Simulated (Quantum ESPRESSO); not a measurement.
# AgBr (Fm-3m): interpolated phonons against the q mesh, part 4 of 4

Aim: what coarser q meshes make of the phonon bands of AgBr (Fm-3m).

Quantum ESPRESSO 7.5; DFT LDA, scalar-relativistic, plane waves, JTH PAW pseudopotentials.

So far, highest frequency (cm⁻¹): step 7 (dispersion) 148; step 13 (q mesh 1×1×1) 133; step 18 (q mesh 2×2×2) 148. The relaxed cell has a = 5.584 Å (conventional setting).

The database entry behind the starting cell differs from later determinations by our own check (about 0.6 % short of the room-temperature cell), so it need not match the best structure at ambient conditions.

**21. Linear response on the mesh, q mesh 3×3×3**

Linear response treats each wavevector in the unit cell, with no supercell; the 3×3×3 mesh fixes the range of the force constants to be had.

It starts from a fresh copy of the ground state of step 4.

ph.in

```
phonons
 &inputph
    prefix='x',
    outdir='./tmp',
    fildyn='x.dyn',
    tr2_ph=1.0d-18,
    epsil=.true.,
    ldisp=.true.,
    nq1=3,
    nq2=3,
    nq3=3,
 /
```

On the command line:

```console
OMP_NUM_THREADS=1 mpirun -n 4 ph.x -nk 4 -in ph.in > ph.out
```

Numbers of over 12 decimals in the logs are rounded to 6 here.

Log:

```text
[banners, grids, parts of the stress and lines that vanish by symmetry left out]
[banner, memory and clock lines left out]
Program PHONON v.7.5

[...]
Exchange-correlation= PW
                           (   1   4   0   0   0   0   0)
[...]
(   4 q-points):
[...]
kinetic-energy cut-off    =      40.0000  Ry
     charge density cut-off    =     200.0000  Ry
     convergence threshold     =      1.0E-18
[...]
Exchange-correlation= PW
                           (   1   4   0   0   0   0   0)
[...]
q = (   0.0000000   0.0000000   0.0000000 )
     49 Sym.Ops. (with q -> -q+G )
     G cutoff =  564.1196  (  14163 G-vectors)     FFT grid: ( 36, 36, 36)
     G cutoff =  451.2957  (   9985 G-vectors)  smooth grid: ( 32, 32, 32)
     number of k points=    72
[...]
Mode symmetry, O_h (m-3m)  point group:
[...]
Dielectric constant
[...]
End of electric fields calculation
[...]
Convergence has been achieved
[...]
Convergence has been achieved
     Representation #   5 mode #   5
[...]
End of self-consistent calculation
     Convergence has been achieved
     Representation #   6 mode #   6
[...]
End of self-consistent calculation
     Convergence has been achieved
[...]
q = (    0.666666667  -0.000000000   0.666666667 )
[...]
freq (    1) =       1.289199 [THz] =      43.003062 [cm-1]
     freq (    2) =       1.475335 [THz] =      49.211889 [cm-1]
     freq (    3) =       2.467881 [THz] =      82.319633 [cm-1]
     freq (    4) =       2.815923 [THz] =      93.929094 [cm-1]
     freq (    5) =       3.927146 [THz] =     130.995494 [cm-1]
     freq (    6) =       4.095248 [THz] =     136.602761 [cm-1]
[...]
Mode symmetry, C_2v (mm2)  point group:
     freq (   1-   1) =         43.0  [cm-1]   --> B_2  D_4  S_4
     freq (   2-   2) =         49.2  [cm-1]   --> B_1  D_3  S_3
     freq (   3-   3) =         82.3  [cm-1]   --> A_1  D_1  S_1
     freq (   4-   4) =         93.9  [cm-1]   --> B_1  D_3  S_3
     freq (   5-   5) =        131.0  [cm-1]   --> A_1  D_1  S_1
     freq (   6-   6) =        136.6  [cm-1]   --> B_2  D_4  S_4
```

The job ended after 9.7 min (4 MPI ranks of Intel Xeon 6975P-C (Granite Rapids), shared host).

This step gave:

```
lowest mode on the q mesh (acoustic ones at the zone centre apart) : 27.85 cm⁻¹
```

Frequencies (cm⁻¹) at each irreducible wavevector; negative means imaginary. Frequencies by wavevector:

```tsv
q (fractions)	star	mode 1	mode 2	mode 3	mode 4	mode 5	mode 6
0 0 0	1	1.11	1.11	1.11	97.59	97.59	97.59
0 0 0.3333	8	43.41	43.41	81.07	81.07	90.53	141.2
0 0.3333 0.3333	6	27.85	27.85	78.87	117.3	117.3	129.7
0 0.3333 -0.3333	12	43	49.21	82.32	93.93	131	136.6
```

**22. Force constants in real space, q mesh 3×3×3**

The dynamical matrices of the mesh are Fourier-transformed to force constants in real space, after the long-range dipole part is taken out.

q2r.in

```
 &input
    fildyn='x.dyn',
    zasr='simple',
    flfrc='x.fc',
 /
```

On the command line:

```console
q2r.x < q2r.in > q2r.out
```

Log:

```text
[banners, grids, parts of the stress and lines that vanish by symmetry left out]
[banner, memory and clock lines left out]
Program Q2R v.7.5

  reading grid info from file x.dyn0

  reading force constants from file x.dyn1
 macroscopic fields = T
   6.87714  -0.00000  -0.00000
  -0.00000   6.87714   0.00000
[...]
na=            1
[...]
na=            2
[...]
-0.00000  -1.50668  -0.00000
   0.00000  -0.00000  -1.50668
  alpha Ewald:    2.820598
  nqs=            1
 q=   0.00000000  0.00000000  0.00000000
  reading force constants from file x.dyn2
  alpha Ewald:    2.820598
  nqs=            8
 q=  -0.33333333  0.33333333 -0.33333333
[...]
reading force constants from file x.dyn3
  alpha Ewald:    2.820598
  nqs=            6
[...]
reading force constants from file x.dyn4
  alpha Ewald:    2.820598
  nqs=           12
[...]
q=   0.00000000  0.66666667 -0.66666667
 q=   0.00000000 -0.66666667 -0.66666667

      q-space grid ok, #points =   27

      fft-check success (sum of imaginary terms < 10^-12)
```

It took 0.66 s on 1 thread.

**23. Dispersion, q mesh 3×3×3**

From the force constants any wavevector is cheap; points of the mesh come back as solved, but for the sum rule and, in polar crystals, the LO-TO term at Γ; the rest is interpolation.

matdyn.in

```
 &input
    asr='simple',
    flfrc='x.fc',
    flfrq='x.freq',
    flvec='x.modes',
    q_in_band_form=.true.,
    q_in_cryst_coord=.true.,
 /
8
  0.0000000   0.0000000   0.0000000  12  ! GAMMA
  0.0000000   0.5000000   0.5000000  12  ! X
  0.0000000   0.6250000   0.3750000   1  ! U
 -0.3750000   0.3750000  -0.0000000  12  ! K
  0.0000000   0.0000000   0.0000000  12  ! GAMMA
  0.0000000   0.5000000  -0.0000000  12  ! L
 -0.2500000   0.5000000   0.2500000  12  ! W
  0.0000000   0.5000000   0.5000000   1  ! X
```

On the command line:

```console
matdyn.x -in matdyn.in > matdyn.out
```

Log:

```text
[banner, memory and clock lines left out]
Program MATDYN v.7.5

 mass for atomic type   1 not given; uses mass from file x.fc
 mass for atomic type   2 not given; uses mass from file x.fc
```

It took 0.65 s on 1 thread.

Matdyn.x, sum rule simple. Phonon branches along the path, in cm⁻¹:

```tsv
point	branch 1	branch 2	branch 3	branch 4	branch 5	branch 6
Γ	0	0	0	98	98	133
halfway	20	20	90	110	110	113
X	36	36	51	125	125	152
halfway	39	48	50	120	127	150
U	45	47	69	106	130	143
jump to K	45	47	69	106	130	143
halfway	24	48	74	87	112	129
Γ	0	0	0	98	98	133
halfway	35	35	73	87	87	138
L	52	52	74	74	105	144
halfway	47	54	85	85	115	142
W	44	44	83	99	137	137
halfway	39	49	58	116	128	148
X	36	36	51	125	125	152
```

The phonon branches as a text plot (rows in cm⁻¹):

```
    149 |          ******                                    ****
    143 |                *                   ***********    *
    136 |         *       **            *****           ****
    130 |***     *      ****************                *   ***
    124 |   *      *****      *                        *       **
    117 |    ** ***     *      *                      *       *
    111 |      **        *      *                    *       *
    105 |    **                  **              ****       *
     98 |****             **  *    ******      **        ***
     92 |      *             * *   **    ***  *        **
     86 |       *           *   * *         **       ******
     79 |     *  *        ** *   *            **   ***     *
     73 |                     ***           *   ****        *
     67 |    *    *      *        *
     60 |          *                       *                 *
     54 |   *       **  *   ****          *      ******       * *
     48 |             ******    *  *           **   ************
     41 |             *** ***    *       *   **            *****
     35 |  *       ****      **   * *       *                  **
     29 |        **            *   *    *  *
     22 |      **               **        *
     16 | *  **                   * ***  *
     10 |   *                      **** *
      3 |***                         ***
         Γ           X  U|K            Γ         L        W     X
```

**24. Sums over the zone, q mesh 3×3×3**

Sums over the zone need many more wavevectors than were solved, so the interpolation is sampled on a dense mesh.

matdyn.in

```
 &input
    asr='simple',
    flfrc='x.fc',
    dos=.true.,
    fldos='x.dos',
    nk1=14,
    nk2=14,
    nk3=14,
    deltaE=1.0,
 /
```

On the command line:

```console
matdyn.x -in matdyn.in > matdyn.out
```

Log:

```text
[banner, memory and clock lines left out]
Program MATDYN v.7.5

 mass for atomic type   1 not given; uses mass from file x.fc
 mass for atomic type   2 not given; uses mass from file x.fc
```

Run time: 1.6 s. Hardware: 1 thread.

Numbers from this step:

* zero-point energy per atom: 15.72 meV
* heat capacity at 300 K: 24.54 J/(mol atoms K)
* vibrational entropy at 300 K: 50.58 J/(mol atoms K)

The phonon density of states has structure finer than the step of the table below, so its rows give means over 5 cm⁻¹, whole bins alone (the curve runs from 0 to 153 cm⁻¹). Peaks (cm⁻¹: height): total 44.0: 0.0878, 53.0: 0.0904, 74.0: 0.0880, 95.0: 0.0629, 130.0: 0.0575, 142.0: 0.0950; Ag 44.0: 0.0551, 50.0: 0.0411, 74.0: 0.0752, 95.0: 0.0397; Br 53.0: 0.0513, 142.0: 0.0850.

Tetrahedra. Phonon density of states against wavenumber; means over each step; values in 1/cm⁻¹/cell:

```tsv
wavenumber (cm⁻¹)	total	Ag	Br
5	4.2e-4	2.4e-4	1.8e-4
10	0.00309	0.00178	0.00131
15	0.00719	0.00419	0.00301
20	0.0128	0.00755	0.00526
25	0.0192	0.0115	0.00769
30	0.0284	0.0174	0.0110
35	0.0443	0.0279	0.0164
40	0.0656	0.0418	0.0238
45	0.0750	0.0444	0.0306
50	0.0733	0.0389	0.0344
55	0.0722	0.0329	0.0393
60	0.0222	0.0132	0.00897
65	0.0171	0.0131	0.00400
70	0.0371	0.0301	0.00695
75	0.0715	0.0582	0.0133
80	0.0481	0.0378	0.0103
85	0.0320	0.0230	0.00893
90	0.0414	0.0258	0.0156
95	0.0585	0.0355	0.0230
100	0.0521	0.0259	0.0262
105	0.0495	0.0253	0.0241
110	0.0410	0.0175	0.0235
115	0.0355	0.0130	0.0225
120	0.0350	0.0110	0.0239
125	0.0426	0.0112	0.0314
130	0.0536	0.0115	0.0421
135	0.0480	0.00743	0.0405
140	0.0802	0.00965	0.0706
145	0.0332	0.00362	0.0296
150	0.00449	7.5e-4	0.00375
```

**25. The two compared: q mesh 4x4x4 and q mesh 3x3x3**

Worked out from the results:

- root-mean-square difference on the path: 2.4 cm⁻¹
- largest difference on the path: 7 cm⁻¹

The two runs side by side. Further quantities:

```tsv
quantity	q mesh 4x4x4	q mesh 3x3x3
CPU time (s, shared host)	5400	2300
```

**26. What came out**

* space group after relaxation: Fm-3m
* volume per atom: 21.8 Å³
* gap on the k-mesh: 0.375 eV
* highest optical zone-centre mode (no LO-TO term): 97.6 cm⁻¹
* highest mode moved by the LO-TO term (probably not converged in the k mesh): 132.9 cm⁻¹
* mean high-frequency dielectric constant (probably not converged in the k mesh): 6.88
* largest Born charge in size (third of the trace) (probably not converged in the k mesh): 1.51 e
* mean static dielectric constant (probably not converged in the k mesh): 12.7
* q mesh: 4×4×4
* lowest mode on the q mesh (acoustic ones at the zone centre apart): 23.7 cm⁻¹
* zero-point energy per atom: 15.8 meV
* heat capacity at 300 K: 24.5 J/(mol atoms K)
* vibrational entropy at 300 K: 50.4 J/(mol atoms K)
* imaginary modes on the q mesh: none

On the path the q mesh 1x1x1 and the q mesh 4x4x4 part by 26.6 cm⁻¹ in the root mean square and 62 cm⁻¹ at most; the first costs 4 % of the second's CPU time. On the path the q mesh 2x2x2 and the q mesh 4x4x4 part by 3.2 cm⁻¹ in the root mean square and 12 cm⁻¹ at most; the first costs 14 % of the second's CPU time. On the path the q mesh 3x3x3 and the q mesh 4x4x4 part by 2.4 cm⁻¹ in the root mean square and 7 cm⁻¹ at most; the first costs 43 % of the second's CPU time. The two densest meshes agree within a few cm⁻¹, so the bands are converged to that level. Each mesh is exact only on its own points: even meshes hold the zone-boundary points at one half, odd ones interpolate them. AgBr (Fm-3m) is dynamically stable on the 4×4×4 mesh; its spectrum reaches 148 cm⁻¹. At the LDA level the optical modes of AgBr (Fm-3m) at the zone centre (no LO-TO term) lie at 98 cm⁻¹. Along the directions run, the highest mode that the macroscopic field moves lies at 133 cm⁻¹. Lattice motion raises the mean dielectric constant from 6.877 to 12.75. ε∞, the Born charges and what follows from them are probably not converged in the k mesh. The Lyddane-Sachs-Teller relation holds: (ωLO/ωTO)² is 1.85 and ε₀/ε∞ is 1.85. These are harmonic frequencies at zero temperature: anharmonic shifts and linewidths and thermal expansion are left out.

[Host names and launcher messages were left out of these logs when they were recorded.]

[Logs are printed without paths, hosts, clocks, repeated set-up lines and the standing remarks that a program may print on its own settings, such as how far it seeks lower states.]

[Hosts, paths, dates, database ids (printed as entryN), source tags and the programs' standing remarks are cut or masked in the printed files.]
